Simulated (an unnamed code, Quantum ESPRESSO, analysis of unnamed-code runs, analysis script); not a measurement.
Records of electronic-structure calculations.

## Where C_N puts its levels in AlN (P6_3mc) (Quantum ESPRESSO)

The cell holds 72 atoms: 36 Al, 35 N and 1 C. Its edges and angles: a = 9.267 Å, b = 9.267 Å, c = 9.886 Å, α = 90.0°, β = 90.0°, γ = 120.0°. It derives from AlN (space group P6_3mc). Nearest the centre at fractional (0.556, 0.444, 0.440): C35 at 0.08 Å, Al34 at 1.92 Å, Al33 at 1.92 Å, Al26 at 1.93 Å, Al58 at 1.94 Å, Al37 at 3.02 Å, N40 at 3.04 Å, N60 at 3.05 Å.

| Property | Result |
| --- | --- |
| method | Quantum ESPRESSO plane-wave DFT, LDA, GBRV 1.5 LDA potentials; relaxation of all atoms of a defect supercell (and 2 further levels or steps) |
| program | Quantum ESPRESSO 7.5 and analysis script |
| settings of one run | k points one point (1/4, 1/4, 1/4), cutoff 544.228 eV, 148 bands, valence C: 4.0, Al: 3.0, N: 5.0 e, potential kinds C: us, Al: us, N: us, LDA form PZ81, twin task dl-301ef678ecbe310e, cell from the host's, relaxed in a run of its own |
| cost | 3 runs, 17 min in all on 2 MPI ranks of Arm Neoverse V1, shared host (the runs of this entry) |
| notes | The program’s warnings: the system is metallic, specify occupations. Of the steps between neighbouring charges, (+1/0) (-0.11 eV) lies outside the gap. Where such a step puts a carrier into a host band, it costs more at these k-points than at the band edge (no band-filling term is applied), and its value means little; where the carrier stays bound, the too small gap or a large relaxation puts the step outside. At charge +1 filled and empty levels lie within 0.3 eV and only the state without spin was run, so a spin-aligned state could be lower. Limits: one k-point off the zone centre stands for the whole zone; LDA makes the gap too small and tends to spread out bound carriers. |
| gap of the host | 4.39 eV |
| level (0/minus 1) | 0.85 eV above the valence top |
| formation energy at charge 0, Fermi level at the valence top, the exchanged atoms from their elements | 5.66 eV |
| formation energy at charge minus 1, Fermi level at the valence top, the exchanged atoms from their elements | 6.52 eV |

With Quantum ESPRESSO, C_N has (0/−1) at 0.85 eV above the valence top, in a gap of 4.39 eV (charges −1 to +1 were run). The largest correction, 0.264 eV at charge −1, is 0.265 eV from the point charge and -0.001 eV from the shift.

[Hosts, paths, dates, database ids (printed as entryN), source tags and the programs' standing remarks are cut or masked in the printed files.]
